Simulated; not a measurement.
# The hydrogen interstitial H_i (bond centre, by S) in Cs2S (Pnma) at charge +1, part 2 of 2

Wanted: the geometry of H_i (bond centre, by S) at charge +1 in Cs2S (Pnma), and the states that it brings. We take a cell of 144 host atoms with 1 H put in.

Plane-wave PAW DFT, LDA; relaxation and single points of a defect supercell at fixed charge in a uniform background.

So far: The structure; Geometry, LDA.

## Step 3: Single point on the relaxed structure

Level of this step: plane-wave PAW DFT, LDA; single point of a charged defect supercell on the structure relaxed with LDA.

This run also reports how far each state near the gap is spread.

qp1.point/input.yaml reads:

```yaml
crystal:
  checkpoint: "../qp1.relax_smeared.run"
  host: checkpoint
total_charge: 1
basis:
  ecutwfc: 420
  xc_grid: 2
hamiltonian:
  xc: lda
kpoints:
  mp_grid: { grid: [1, 1, 1] }
scf:
  occupations: { method: fermi_dirac, width: 0.01 }
  max_iter: 100
output:
  forces: true
  eigenvalues: true
  charged_corrections:
    epsilon: [4.33, 4.3, 4.49]
    static_epsilon: [10.42, 9.76, 9.45]
    defect_position: [0.352689, 0.416667, 0.631961]
  eigenstates: { localisation: true }
  populations: true
  band_densities: [{ bands: [v1, v1] }, { bands: [c1, c1] }]
  write_density: true
  write_potential: true
  volumetric_format: npy
  elf: true
checkpoint:
  write: "../qp1.point.run"
  compress: false
  write_wavefunctions: false
  write_every: 100000
```

Launch:

```bash
dft run input.yaml --threads 4 --pin off --max-ram 15073MiB --backend cpu --events-out ev --progress --plain --runs-dir out
```

Numbers of over 12 decimals in the logs are rounded to 6 here.

Output:

```text
[...]
crystal.checkpoint: the structure is that of <dir>, a `relax` run, at its step 15: its result, under lda at a charge of 1 e; 145 atoms read, 0 with a starting moment; no density is read with it (checkpoint.read); crystal.structure_sha256 for this input is
[...]
Crystal: 145 atoms, lattice volume = 5185.378 Å³
Basis set: ecut = 420 eV, 101271 PW (Γ), exchange–correlation on 240×216×288 points (8 copies of the dense FFT grid, shifted against one another)
Bands: 721, of which v1, the nominal top of the filled ones, is band 576 counted from 1 (575 counted from 0)
Symmetry: 1 space group operations
[...]
k-points: 1
[...]
SCF iter   1: F=—  HF=-570390.135380 eV  |F-HF|=—  |Δ(HF+E_count)|=         —  Δρ=4.60e-3  dr2=1.78e0  ethr=1.77e-3  ⟨swp⟩=9.0  Hψ=3553  notcnv=0  defer=83
[...]
SCF iter   8: F=-570389.580774 eV  HF=-570389.580774 eV  |F-HF|=2.24e-8  |Δ(HF+E_count)|=   6.81e-8  Δρ=7.87e-7  dr2=5.26e-8  ethr=8.68e-12  ⟨swp⟩=26.0  Hψ=7382  notcnv=0
SCF 1 converged in 8 iterations: F = -570389.580774 eV  dr2 = 5.26e-8
[...]
SCF converged after 8 iterations
Free energy (F): -570389.580774 eV
[...]
Internal energy: -570389.580774 eV  (E = F + TS)
E sigma→0 (E₀):  -570389.580774 eV
Fermi energy:    6.851707 eV
[...]
--- Forces (eV/Å), atoms counted from 1 ---
  atom   1  Cs     0.00032437     0.00003001    -0.00083372
  atom   2  Cs     0.00048472    -0.00023224     0.00011810
  [... 10 atoms left out ...]
  atom  13  Cs     0.00106247     0.00301738     0.00035141
  [... 1 atom left out ...]
  atom  15  Cs     0.00138121    -0.00053203    -0.00142320
  [... 3 atoms left out ...]
  atom  19  Cs    -0.00040679    -0.00022052     0.00083886
  [... 17 atoms left out ...]
  atom  37  Cs     0.00092981    -0.00285295     0.00024936
  [... 1 atom left out ...]
  atom  39  Cs     0.00092292    -0.00022332    -0.00112444
  [... 2 atoms left out ...]
  atom  42  Cs     0.00197451    -0.00006999     0.00191055
  atom  43  Cs    -0.00042969     0.00023076     0.00096724
  [... 2 atoms left out ...]
  atom  46  S     -0.00432148     0.00122155    -0.00076624
  [... 1 atom left out ...]
  atom  48  S      0.00020909     0.00022936     0.00061344
  [... 96 atoms left out ...]
  atom 145  H     -0.00139438    -0.00076629     0.00206813
  max |Σ_I F_I| component: 2.83e-5 eV/Å
[...]
F Makov-Payne    = n/a  (the rows are of the electrons' constant alone; dft place-levels tells what screens the charge)
[...]
--- Band table (eV) ---
[...]
--- Löwdin populations: 145 sites ---
  site symbol       q [e]
     0     Cs      8.2230
     1     Cs      8.2232
  [... 10 atoms left out ...]
    12     Cs      8.2243
  [... 1 atom left out ...]
    14     Cs      8.2203
  [... 3 atoms left out ...]
    18     Cs      8.2178
  [... 17 atoms left out ...]
    36     Cs      8.2243
  [... 1 atom left out ...]
    38     Cs      8.2203
  [... 2 atoms left out ...]
    41     Cs      8.2154
    42     Cs      8.2178
  [... 2 atoms left out ...]
    45      S      6.7322
  [... 1 atom left out ...]
    47      S      7.2307
  [... 96 atoms left out ...]
   144      H      0.9185
  spilling = 0.013405 (of n_electrons = 1152.000000)
--- Band densities, each state counted as filled ---
  window                                       electrons  max residual (eV)  cut levels
  bands: [v1, v1]                               2.000000             1.9e-9           0
  bands: [c1, c1]                               2.000000             2.1e-4           0
```

It took 3.1 min on 4 threads of Arm Neoverse V2, shared host; peak memory 7.9 GiB.

States next to the filling edge at the first k-point, on the run's own zero (eigenstates.tsv). The participation number counts the atoms that a state is spread over, of 145; bands count from 0.

| spin | band | energy (eV) | occupation | participation | largest share on | share |
| --- | --- | --- | --- | --- | --- | --- |
| both | 570 | 5.605 | 2.00 | 33.8 | S82 | 0.07 |
| both | 571 | 5.607 | 2.00 | 41.7 | S57 | 0.06 |
| both | 572 | 5.624 | 2.00 | 49.2 | S10 | 0.04 |
| both | 573 | 5.699 | 2.00 | 48.9 | S106 | 0.04 |
| both | 574 | 5.719 | 2.00 | 56.9 | S84 | 0.03 |
| both | 575 | 5.725 | 2.00 | 52.5 | S108 | 0.04 |
| both | 576 | 7.974 | 0.00 | 83.8 | Cs38 | 0.05 |
| both | 577 | 8.114 | 0.00 | 114.9 | S46 | 0.02 |
| both | 578 | 8.374 | 0.00 | 18.7 | S46 | 0.15 |
| both | 579 | 8.600 | 0.00 | 45.0 | Cs38 | 0.08 |
| both | 580 | 8.650 | 0.00 | 83.1 | Cs61 | 0.04 |

Under LDA at the zone centre alone, the highest filled state is spread over 53 of 145 atoms, and the lowest empty one, 2.25 eV above it, is spread over 84 of 145 atoms.

Löwdin populations of the atoms near the centre, and their excess over far atoms of the same element, which can also hold differences between inequivalent host sites (the log counts sites from 0):

| atom | distance from the centre (Å) | electrons | excess |
| --- | --- | --- | --- |
| S46 | 1.21 | 6.732 | -0.498 |
| H145 | 1.54 | 0.918 | - |
| Cs42 | 2.15 | 8.215 | -0.005 |
| Cs13 | 3.40 | 8.224 | 0.004 |
| Cs37 | 3.40 | 8.224 | 0.004 |
| Cs15 | 3.66 | 8.220 | 0.000 |
| Cs39 | 3.67 | 8.220 | 0.000 |
| S48 | 4.04 | 7.231 | 0.001 |

Smooth density of the highest filled band in the ac plane at fractional y = 0.417, through the centre, with atoms of Cs and S and H within 0.45 Å of it.

Ten steps, logarithmic in the rise over the least value, from '0' (-0.13 × 1e-3 Å⁻³) to '9' (1.23 × 1e-3 Å⁻³), each cell a mean:
```
55555555555555555555555555555555555555555555
45555555555555555555555555555555555555555555
45555555555555555555555555555555555555555555
55555555555555555555555555555555555555555555
55555555555555555555555555555555555555555555
55555555555555555555555555555555555555555555
55445555555555555555555564055555555556665555
55555555555555555555555555555555555566665555
55555555555555555555555555555555555555555555
55556776555555555555555556776555555555555555
55568788655555555555555568788655555455555555
55556776555555455555555556776555555555555555
55555555555555555555555555555555555555555555
44555555555555555555554555555555555555555555
55555555555555555555554555555555555555555555
55555555555555555555555555555555555555555555
55555555555555555555555555555555555555555555
55555555555555555555555555555555555555555555
55445555555555677765555543555555555567776555
55555555555555677765555555555555555568787555
55555555555555556555555555555555555555655555
55567776555555555555555556788655555555555555
55589898655555555555555568989865555545555555
55567886555555555555555556888655555555555555
```
Columns run along a (16.5 Å), rows up along c (20.2 Å). Atoms in or near the plane, at fractional coordinates: Cs at (0.26, 0.33), Cs at (0.01, 0.41), Cs at (0.32, 0.04), Cs at (0.07, 0.21), S at (0.37, 0.19), S at (0.12, 0.06), Cs at (0.27, 0.84), Cs at (0.01, 0.91), Cs at (0.33, 0.53), Cs at (0.07, 0.71), S at (0.38, 0.69), S at (0.13, 0.56), Cs at (0.76, 0.34), Cs at (0.51, 0.41) and more.

Smooth density of the lowest empty band in the ac plane at fractional y = 0.417, through the centre, with atoms of Cs and S and H within 0.45 Å of it.

Values in units of 1e-2 Å⁻³, 13 rows by 16 columns, each cell a mean:
```
0.0 0.1 0.3 0.5 0.3 0.1 0.1 0.0 0.0 0.0 0.1 0.1 0.1 0.0 0.1 0.1
0.1 0.1 0.4 0.5 0.2 0.1 0.2 0.1 0.1 0.1 0.2 0.1 0.1 0.1 0.2 0.1
0.1 0.1 0.1 0.1 0.3 0.4 0.5 0.3 0.1 0.1 0.1 0.1 0.0 0.0 0.1 0.2
0.0 0.1 0.2 0.5 0.8 0.6 0.6 0.1 0.0 0.1 0.1 0.1 0.0 0.1 0.1 0.1
0.0 0.0 0.1 0.3 0.2 0.2 0.8 1.5 0.4 0.0 0.0 0.1 0.0 0.0 0.0 0.1
0.1 0.0 0.1 0.0 0.0 0.0 0.3 0.6 0.1 0.3 0.0 0.1 0.1 0.0 0.1 0.2
0.1 0.0 0.1 0.1 0.1 0.1 0.1 0.1 0.0 0.1 0.2 0.2 0.1 0.0 0.1 0.1
0.1 0.1 0.2 0.2 0.1 0.1 0.1 0.0 0.1 0.1 0.3 0.2 0.1 0.1 0.1 0.0
0.1 0.1 0.1 0.0 0.1 0.1 0.2 0.1 0.0 0.1 0.1 0.0 0.1 0.1 0.1 0.1
0.1 0.0 0.0 0.1 0.0 0.0 0.1 0.1 0.0 0.0 0.0 0.0 0.0 0.0 0.0 0.1
0.0 0.0 0.0 0.1 0.0 0.1 0.0 0.0 0.0 0.0 0.0 0.1 0.0 0.0 0.1 0.0
0.1 0.0 0.0 0.0 0.0 0.0 0.0 0.0 0.0 0.0 0.0 0.0 0.0 0.0 0.0 0.1
0.0 0.1 0.1 0.0 0.0 0.1 0.0 0.1 0.0 0.1 0.1 0.0 0.0 0.0 0.0 0.1
```
Columns run along a (16.5 Å), rows up along c (20.2 Å). Atoms in or near the plane, at fractional coordinates: Cs at (0.26, 0.33), Cs at (0.01, 0.41), Cs at (0.32, 0.04), Cs at (0.07, 0.21), S at (0.37, 0.19), S at (0.12, 0.06), Cs at (0.27, 0.84), Cs at (0.01, 0.91), Cs at (0.33, 0.53), Cs at (0.07, 0.71), S at (0.38, 0.69), S at (0.13, 0.56), Cs at (0.76, 0.34), Cs at (0.51, 0.41) and more.

ELF in the ac plane at fractional y = 0.417, through the centre, with atoms of Cs and S and H within 0.45 Å of it. It is the smooth field of the valence electrons, not physical close to the nuclei.

Ten even steps from '0' (0.01) to '9' (0.98), each cell a mean:
```
65422344200256664101466642234320025665410146
44785100000100000016873378510000121100001587
44885100267877420016885588610036888762001687
76530001687227872001466642000168721687200246
00100000488668851000000011210037877863100000
57887520024543113453102688887300232234565201
87326984000002577888403883158830025787688513
78667852000037883268621587787510047884368621
12333222210014677689961012322100002456776410
02567788741023332123312578788741135554211000
25886238841587568730025786148841487347862000
02478888621785248850002468888621487458861000
76422344200368876301355432233200146664200146
34884100000000000016874587400000111000001687
45885100367876410027863488510036887641001687
66420002786248851002577753000278622786100246
00110001587568730000000011000158866873000000
47887630034542235653014788763002443224565300
78425884000146876786227841588400014687678722
68767862000368862587315876786200026886358731
02333222100024567775200233322210001356777520
13577788620145543110001357778863014554321000
36885148831685468730002688514873168535874000
13578888612785468840001257888862168646884000
```
Columns run along a (16.5 Å), rows up along c (20.2 Å). Atoms in or near the plane, at fractional coordinates: Cs at (0.26, 0.33), Cs at (0.01, 0.41), Cs at (0.32, 0.04), Cs at (0.07, 0.21), S at (0.37, 0.19), S at (0.12, 0.06), Cs at (0.27, 0.84), Cs at (0.01, 0.91), Cs at (0.33, 0.53), Cs at (0.07, 0.71), S at (0.38, 0.69), S at (0.13, 0.56), Cs at (0.76, 0.34), Cs at (0.51, 0.41) and more.

From the caveats of place-levels on the LDA run of this state at the zone centre alone, each cut to its opening words:

- charge +1: it parts from the run at its places by a charge that spreads by about 5.6 Å along one vector (2.9 Å or more is wide), by its potential at epsilon [4.33, 4.3, [...]
- charge +1: its only k-point is the zone centre, where a defect's energies can be off by tenths of an eV or more

## Step 4: Results

```
charge                                                                 : +1
total moment                                                           : none, the run has no spin polarisation
energy gained in the first finished relaxation of this state as set up : 1.39 eV, from the start as set up
largest displacement from the places given at the start                : 1.54 Å
neighbours of H145                                                     : S 1.37, Cs 2.89, Cs 3.06, S 3.08, Cs 3.10, Cs 3.10 Å
highest filled state at the first k-point                              : spread over 53 of 145 atoms
lowest empty state at the first k-point                                : 2.25 eV above it, spread over 84 of 145 atoms
```

**Reading.** At charge +1 the cell relaxes by 1.39 eV from its start (a figure that depends in part on that start) in its first finished relaxation; after the last one (LDA) atoms stand up to 1.54 Å from the places given at the start; at the first k-point the highest filled state is spread over 53 of 145 atoms and the lowest empty one lies 2.25 eV above it. place-levels (LDA) holds charge +1 at 0 μB. The energy fell by 1.386 eV from the randomly displaced start; against the sites as typed, H145 ends farthest off, by 1.54 Å, once the mean shift is taken out. H145 ends 1.54 Å from where it was put, so the defect's name tells the start alone. Against a neutral run at the same places, place-levels reads the difference in charge as wide (5.57 Å where it is widest against the cell, wide from 2.86 Å); the carrier so read can be that of either run. What this leaves open: LDA makes the gap too small and tends to spread out bound carriers; spin–orbit coupling, which can matter with heavy atoms, is left out.

[Logs are printed without paths, hosts, clocks, repeated set-up lines and the standing remarks that a program may print on its own settings, such as how far it seeks lower states.]

[Hosts, paths, dates, database ids (printed as entryN), source tags and the programs' standing remarks are cut or masked in the printed files.]

[A defect's name tells the site on which it was built; relaxed atoms can leave that site.]

[For some hosts the program warned that the k-mesh of the response run may be too coarse for force constants and the static dielectric constant; such warnings are not shown here.]
